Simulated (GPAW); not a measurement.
## Si K-edge XANES of Si on a C site in LaC2

What would an atomic-resolution core-loss or X-ray measurement see at and around this defect? System: Si on a C site in LaC2.

Program: GPAW 26.7.0. Level of theory: X-ray absorption from dipole matrix elements to empty bands, plane-wave PAW PBE, without spin-orbit coupling. Results are calculated unless marked as measured.

## 1. Starting point

The cell holds 15 atoms: 5 La, 1 Si and 9 C. Cell: a = 6.572 Å, b = 7.035 Å, c = 7.035 Å, α = 77.4°, β = 62.2°, γ = 62.2°. It derives from LaC2. Si on a C site, neutral, in a 15-site supercell of LaC2.

Coordinates:

```xyz
15
Lattice="0.0000 0.0000 -6.5720 1.9670 5.9010 -3.2860 5.9010 -1.9670 -3.2860" Properties=species:S:1:pos:R:3 pbc="T T T"
La    0.0000    0.0000    0.0000
La    1.9670    1.9670   -3.2860
La    3.9340    0.0000   -6.5720
La    3.9340    3.9340   -6.5720
La    5.9010    1.9670   -9.8580
Si    0.0000    0.0000   -2.6485
C     1.9670    1.9670   -5.9345
C     3.9340    0.0000   -2.6485
C     3.9340    3.9340   -9.2205
C     5.9010    1.9670   -5.9345
C     0.0000    0.0000   -3.9235
C     1.9670    1.9670   -7.2095
C     3.9340    0.0000   -3.9235
C     3.9340    3.9340  -10.4955
C     5.9010    1.9670   -7.2095
```

## 2. Relaxation

Bond lengths around the absorber set the edge shape, so the atoms are relaxed before any spectrum.

Contents of relax.py:

```python
import numpy as np
from ase import Atoms
from ase.parallel import parprint, paropen
from gpaw import GPAW, PW, FermiDirac, Mixer, MixerDif, setup_paths
from ase.optimize import BFGS

atoms = Atoms('La5SiC9',
    cell=[[0, 0, -6.572],
     [1.967, 5.901, -3.286],
     [5.901, -1.967, -3.286]],
    scaled_positions=[[0, 0, 0],
     [0.2, 0.4, 0.2],
     [0.6, 0.2, 0.6],
     [0.4, 0.8, 0.4],
     [0.8, 0.6, 0.8],
     [0.403, 0, 0],
     [0.603, 0.4, 0.2],
     [0.003, 0.2, 0.6],
     [0.803, 0.8, 0.4],
     [0.203, 0.6, 0.8],
     [0.597, 0, 0],
     [0.797, 0.4, 0.2],
     [0.197, 0.2, 0.6],
     [0.997, 0.8, 0.4],
     [0.397, 0.6, 0.8]],
    pbc=True)
atoms.calc = GPAW(legacy_gpaw=True, mode=PW(400, force_complex_dtype=True), xc='PBE', setups={},
    kpts={'size': (3, 3, 3), 'gamma': True}, occupations=FermiDirac(0.08),
    charge=0, mixer=Mixer(0.1, 5, 50), maxiter=150,
    convergence={'density': 0.0001, 'eigenstates': 1e-6}, txt='relax.txt')
steps = []
opt = BFGS(atoms, logfile='-')
opt.attach(lambda: steps.append([atoms.get_potential_energy(), float(np.linalg.norm(atoms.get_forces(), axis=1).max())]))
done = opt.run(fmax=0.06, steps=35)
out = dict(done=bool(done), steps=steps, frac=atoms.get_scaled_positions().tolist())
import json
with paropen('out.json', 'w') as f:
    json.dump(out, f)
```

On the command line:

```sh
> OMP_NUM_THREADS=1 mpirun -n 4 gpaw python relax.py
```

Numbers of over 12 decimals in the logs are rounded to 6 here.

What it wrote:

```text
Input parameters:
  convergence: {density: 0.0001,
                eigenstates: 1e-06}
  kpts: {gamma: True,
         size: (3, 3, 3)}
  maxiter: 150
  mixer: {backend: pulay,
          beta: 0.1,
          method: separate,
          nmaxold: 5,
          weight: 50}
  mode: {ecut: 400.0,
         force_complex_dtype: True,
         name: pw}
  occupations: {fixmagmom: False,
                name: fermi-dirac,
[...]
<dir> UserWarning: Using symmetrized grid: (35,35,35).

  warnings.warn('Using symmetrized grid: ({},{},{}).\n'.format(*N_c))
      Step     Time          Energy          fmax
BFGS:    0 01:24:38     -104.689772       43.681257
BFGS:    1 01:24:53     -111.326179        4.287574
BFGS:    2 01:25:04     -111.589502        2.496018
BFGS:    3 01:25:15     -111.733067        0.833194
[...]
BFGS:   17 01:27:24     -112.075326        0.118494
BFGS:   18 01:27:30     -112.075937        0.052861
[key lines of the parts left out:]
Converged after 10 iterations.
Dipole moment: (-0.000000, 0.000000, -13.423121) |e|*Ang
Free energy:   -112.075937
Fermi level: 9.35052
```

Run time: 3.2 min. Hardware: 4 MPI ranks of Intel Xeon 6975P-C (Granite Rapids), shared host; peak memory 0.27 GiB; 13 min of CPU time.

In 18 steps the energy fell by 7383 meV (energies extrapolated to zero smearing) and the largest force to 0.053 eV/Å. Atom 6 (Si; the text counts from 1, the script from 0) is among those that moved most, by 0.50 Å.

## 3. The field without a hole

The ground state comes first: it tells whether the system has a gap, which decides how the excited electron is treated.

Contents of scf.py:

```python
import numpy as np
from ase import Atoms
from ase.parallel import parprint, paropen
from gpaw import GPAW, PW, FermiDirac, Mixer, MixerDif, setup_paths
from gpaw.test import gen
setup_paths.insert(0, '.')
gen('Si', name='nch1s', xcname='PBE', corehole=(1, 0, 0), write_xml=True)
from gpaw.mpi import world
world.barrier()

atoms = Atoms('La5SiC9',
    cell=[[0, 0, -6.572],
     [1.967, 5.901, -3.286],
     [5.901, -1.967, -3.286]],
    scaled_positions=[[0.930495, 0, 0],
     [0.2129057, 0.4038899, 0.2002519],
     [0.6167956, 0.2002519, 0.5961101],
     [0.4131577, 0.7997481, 0.4038899],
     [0.8170476, 0.5961101, 0.7997481],
     [0.3266518, 0, 0],
     [0.6150781, 0.4002954, 0.1972178],
     [0.0153734, 0.1972178, 0.5997046],
     [0.8122958, 0.8027822, 0.4002954],
     [0.2125912, 0.5997046, 0.8027822],
     [0.5863031, 0, 0],
     [0.8091423, 0.4023146, 0.2006801],
     [0.2114568, 0.2006801, 0.5976854],
     [0.0098223, 0.7993199, 0.4023146],
     [0.4121369, 0.5976854, 0.7993199]],
    pbc=True)
atoms.calc = calc = GPAW(legacy_gpaw=True, mode=PW(400, force_complex_dtype=True), xc='PBE', setups={5: 'nch1s'},
    kpts={'size': (4, 4, 4), 'gamma': True}, occupations=FermiDirac(0.05),
    charge=0, mixer=Mixer(0.1, 5, 50), maxiter=150,
    convergence={'density': 0.0001, 'eigenstates': 1e-6}, txt='scf.txt')
energy = atoms.get_potential_energy() + calc.get_reference_energy()
ef = calc.get_fermi_level()
out = dict(energy=energy, fermi=ef, forces=atoms.get_forces().tolist())
parprint(f'all-electron energy {energy:.4f} eV, Fermi level {ef:.4f} eV')
ev = np.array([[calc.get_eigenvalues(k, s) for k in range(len(calc.get_ibz_k_points()))] for s in range(calc.get_number_of_spins())])
out['homo'], out['lumo'], out['counts'] = ev[ev < ef].max(), ev[ev > ef].min(), sorted(set((ev < ef).sum((0, 2)).tolist()))
out['filled'] = (ev[:, 0] < ef).sum(1).tolist()
import json
with paropen('out.json', 'w') as f:
    json.dump(out, f)
```

On the command line:

```sh
> OMP_NUM_THREADS=1 mpirun -n 4 gpaw python scf.py
```

What it wrote:

```text
Input parameters:
  convergence: {density: 0.0001,
                eigenstates: 1e-06}
  kpts: {gamma: True,
         size: (4, 4, 4)}
  maxiter: 150
  mixer: {backend: pulay,
          beta: 0.1,
          method: separate,
          nmaxold: 5,
          weight: 50}
  mode: {ecut: 400.0,
         force_complex_dtype: True,
         name: pw}
  occupations: {fixmagmom: False,
                name: fermi-dirac,
                width: 0.05}
  setups: {5: nch1s}
  xc: PBE

Initialize ...

[... PAW data sets ...]

Reference energy: -1172700.611139  # eV

Spin-paired calculation

[... convergence settings ...]
Symmetries present (total): 1
  [... symmetry matrices ...]

64 k-points: 4 x 4 x 4 Monkhorst-Pack grid + [1/8,1/8,1/8]
36 k-points in the irreducible part of the Brillouin zone
       k-points in crystal coordinates                weights
   0:     0.00000000    0.00000000    0.00000000          1/64
   1:     0.00000000    0.00000000    0.25000000          2/64
   2:     0.00000000    0.00000000    0.50000000          1/64
   3:     0.00000000    0.25000000   -0.25000000          2/64
   4:     0.00000000    0.25000000    0.00000000          2/64
   5:     0.00000000    0.25000000    0.25000000          2/64
   6:     0.00000000    0.25000000    0.50000000          2/64
   7:     0.00000000    0.50000000    0.00000000          1/64
   8:     0.00000000    0.50000000    0.25000000          2/64
   9:     0.00000000    0.50000000    0.50000000          1/64
          ...
  35:     0.50000000    0.50000000    0.50000000          1/64

Wave functions: Plane wave expansion
  Cutoff energy: 400.000 eV
  Number of coefficients (min, max): 4600, 4643
  Pulay-stress correction: 0.000000 eV/Ang^3 (de/decut=0.000000)
  Using FFTW library
  Wavefunction extrapolation:
    Improved wavefunction reuse through dual PAW basis

Occupation numbers: Fermi-Dirac:
  width: 0.0500  # eV

Eigensolver
   Davidson(niter=2)

Densities:
  Coarse grid: 32*35*35 grid
  Fine grid: 64*70*70 grid
  Total Charge: 0.000000

Density mixing:
  Method: separate
  Backend: pulay
  Linear mixing parameter: 0.1
  old densities: 5
  Width of damping distribution: 1.1
  Damping of long wavelength oscillations: 50

[... Hamiltonian set-up ...]
Number of atoms: 15
Number of atomic orbitals: 140
Number of bands in calculation: 61
Number of valence electrons: 95
Bands to converge: occupied

... initialized

Initializing position-dependent things.

Density initialized from atomic densities
Creating initial wave functions:
  61 bands from LCAO basis set

       Si          C
             La  C
       C
                 C
             C     La  C
       La
             C   La    C
                   C

                       La

Atomic positions and initial magnetic moments

Positions:
   0 La     0.000000    0.000000   -6.115213    ( 0.0000,  0.0000,  0.0000)
   1 La     1.976138    1.989459   -3.384426    ( 0.0000,  0.0000,  0.0000)
   2 La     3.911541    0.009138   -6.670426    ( 0.0000,  0.0000,  0.0000)
   3 La     3.956459    3.924862   -6.670427    ( 0.0000,  0.0000,  0.0000)
   4 La     5.891862    1.944541   -9.956427    ( 0.0000,  0.0000,  0.0000)
   5 Si     0.000000    0.000000   -2.146756    ( 0.0000,  0.0000,  0.0000)
   6 C      1.951163    1.974216   -6.005722    ( 0.0000,  0.0000,  0.0000)
[...]
12 C      3.921679    0.008566   -4.013123    ( 0.0000,  0.0000,  0.0000)
  13 C      3.946321    3.925434   -4.013123    ( 0.0000,  0.0000,  0.0000)
  14 C      5.892434    1.954679   -7.299123    ( 0.0000,  0.0000,  0.0000)

Unit cell:
           periodic     x           y           z      points  spacing
  1. axis:    yes    0.000000    0.000000   -6.572000    32     0.1645
  2. axis:    yes    1.967000    5.901000   -3.286000    35     0.1777
  3. axis:    yes    5.901000   -1.967000   -3.286000    35     0.1777

  Lengths:   6.572000   7.034820   7.034820
  Angles:   77.397421  62.153455  62.153455

Effective grid spacing dv^(1/3) = 0.1865

iter:   1  -122.505146
iter:   2  -117.749525   +0.21  -0.87
iter:   3  -111.531775   +0.76  -0.96
iter:   4  -111.818689   -0.12  -1.40
iter:   5  -112.027856   -0.47  -1.39
iter:   6  -112.294286   -0.00  -1.45
iter:   7  -111.999335   -0.79  -1.69
iter:   8  -111.968897   -0.61  -1.87
iter:   9  -111.927261   -1.30  -1.99
iter:  10  -111.909931   -1.95  -2.16
iter:  11  -111.903585c  -1.67  -2.38
iter:  12  -111.901187c  -2.49  -2.53
iter:  13  -111.900326c  -2.78  -2.80
iter:  14  -111.900483c  -3.29  -3.09
iter:  15  -111.900692c  -3.52  -3.16
iter:  16  -111.900623c  -3.71  -3.28
iter:  17  -111.900697c  -3.95  -3.41
iter:  18  -111.900655c  -4.31  -3.57
iter:  19  -111.900669c  -4.40  -3.80
iter:  20  -111.900686c  -4.78  -3.94
iter:  21  -111.900693c  -5.02  -4.10c
iter:  22  -111.900694c  -5.25  -4.19c
iter:  23  -111.900700c  -5.45  -4.32c
iter:  24  -111.900699c  -5.65  -4.44c
iter:  25  -111.900698c  -5.78  -4.63c
iter:  26  -111.900699c  -6.04c -4.87c

Converged after 26 iterations.

Dipole moment: (0.000002, 0.000000, -13.415675) |e|*Ang

Energy contributions relative to reference atoms: (reference = -1172700.611139)

Kinetic:       +169.149830
Potential:     -152.524711
External:        +0.000000
XC:            -125.219931
Entropy (-ST):   -0.041895
Local:           -3.284939
SIC:             +0.000000
--------------------------
Free energy:   -111.921646
Extrapolated:  -111.900699

Showing only first 2 kpts
 Kpt  Band  Eigenvalues  Occupancy
  0    45      8.94569    1.99993
  0    46      8.94570    1.99993
  0    47      9.09784    1.99856
  0    48      9.29531    1.92813

  1    45      7.76858    2.00000
  1    46      8.70684    2.00000
  1    47      9.03861    1.99956
  1    48      9.55432    0.26233

Fermi level: 9.45979

No gap
No difference between direct/indirect transitions

Forces in eV/Ang:
  0 La    0.00000   -0.00001    0.00425
  1 La    0.02826    0.00841    0.03407
  2 La   -0.00843    0.02827    0.03406
  3 La    0.00842   -0.02827    0.03407
  4 La   -0.02828   -0.00841    0.03406
  5 Si    0.00002    0.00000   -0.05394
  6 C     0.01303    0.01167   -0.04552
[...]
12 C    -0.00653    0.00539    0.01313
 13 C     0.00655   -0.00537    0.01309
 14 C    -0.00526   -0.00641    0.01342
Scalar-relativistic atomic PBE calculation for Si (Silicon, Z=14)
Core hole in 1s state (1s occupation: 2.0)
450 radial gridpoints.
|------------------------------------------------|
|------------------------------------------------|
[... the atom generator's iteration count ...]

Energy contributions:
-------------------------
Kinetic:     +290.505138
XC:           -20.648327
Potential:   -559.674629
-------------------------
Total:       -289.817817

state      eigenvalue         ekin         rmax
-----------------------------------------------
1s^2.0 :   -65.623113    92.786473        0.073
2s^2.0 :    -5.126087    13.134468        0.455
2p^6.0 :    -3.511732    12.248328        0.388
3s^2.0 :    -0.397334     1.579131        1.789
3p^2.0 :    -0.149969     1.007513        2.155
-----------------------------------------------
(units: Bohr and Hartree)

Generating PAW setup
Kinetic energy of the core from tauc = 285.948705
Cutoffs:
rc(s)=2.000
rc(p)=2.000
rc(d)=2.000
rc(vbar)=1.800
rc(comp)=2.000
rc(nct)=2.000

Kinetic energy of the core states: 285.331851
Charge: 0.0
Core electrons: 10.0
Valence electrons: 4.0
Pseudo-core charge: 0.181389
Shape function alpha=2.500
Pseudo-electron charge 4.411452
state    eigenvalue         norm
--------------------------------
3s(2) :    -0.397334     1.109262
*s    :     0.602666
3p(2) :    -0.149969     1.005769
*p    :     0.850031
*d    :     0.000000
--------------------------------

Diagonalizing with gridspacing h=0.050

state   all-electron     PAW
-------------------------------
3s:      -0.397334    -0.397486
3p:      -0.149969    -0.150100
*d:                    0.031888
*f:                    0.068154
-------------------------------
all-electron energy -1172812.5118 eV, Fermi level 9.4598 eV
```

The job ended after 74 s (4 MPI ranks; peak memory 0.4 GiB).

The mesh shows no gap, so the system is treated as a metal and the core electron is put at the Fermi level (neutral cell).

## 4. Reference energy of the cell

The photon energy needs a difference of total energies, so the cell and mesh of the coming hole run are first run without a hole.

Edit scf.py of step 3 so:

```diff
@@ -31,3 +31,3 @@
 atoms.calc = calc = GPAW(legacy_gpaw=True, mode=PW(400, force_complex_dtype=True), xc='PBE', setups={5: 'nch1s'},
-    kpts={'size': (4, 4, 4), 'gamma': True}, occupations=FermiDirac(0.05),
+    kpts={'size': (3, 3, 3), 'gamma': True}, occupations=FermiDirac(0.1),
     charge=0, mixer=Mixer(0.1, 5, 50), maxiter=150,
```

What it wrote:

```text
Input parameters:
  convergence: {density: 0.0001,
                eigenstates: 1e-06}
  kpts: {gamma: True,
         size: (3, 3, 3)}
  maxiter: 150
  mixer: {backend: pulay,
          beta: 0.1,
          method: separate,
          nmaxold: 5,
          weight: 50}
  mode: {ecut: 400.0,
         force_complex_dtype: True,
         name: pw}
  occupations: {fixmagmom: False,
                name: fermi-dirac,
[...]
3s(2) :    -0.397334     1.109262
*s    :     0.602666
3p(2) :    -0.149969     1.005769
*p    :     0.850031
*d    :     0.000000
--------------------------------

Diagonalizing with gridspacing h=0.050

state   all-electron     PAW
-------------------------------
3s:      -0.397334    -0.397486
3p:      -0.149969    -0.150100
*d:                    0.031888
*f:                    0.068154
-------------------------------
all-electron energy -1172812.6430 eV, Fermi level 9.3538 eV
[key lines of the parts left out:]
Converged after 26 iterations.
Dipole moment: (0.000003, 0.000001, -13.422094) |e|*Ang
Free energy:   -112.099380
Fermi level: 9.35380
```

Run time: 38 s. Hardware: 4 MPI ranks; peak memory 0.34 GiB.

Reference energy: -1172812.643 eV with the cores included.

(Continued in part 2 of 3.)

[Banner, clock and machine lines of the logs are left out without a mark of their own.]

[Logs are printed without paths, hosts, clocks, repeated set-up lines and the standing remarks that a program may print on its own settings, such as how far it seeks lower states.]

[Hosts, paths, dates, database ids (printed as entryN), source tags and the programs' standing remarks are cut or masked in the printed files.]

[Lists of maxima count a maximum above −3 eV only where it reaches 4 % of the highest in the window and stands out from its surroundings by 2 % of it (1.5 % where it reaches 55 %); shoulders and weaker maxima are passed over, and of the rest the first, up to two pre-edge ones and the few strongest are named.]
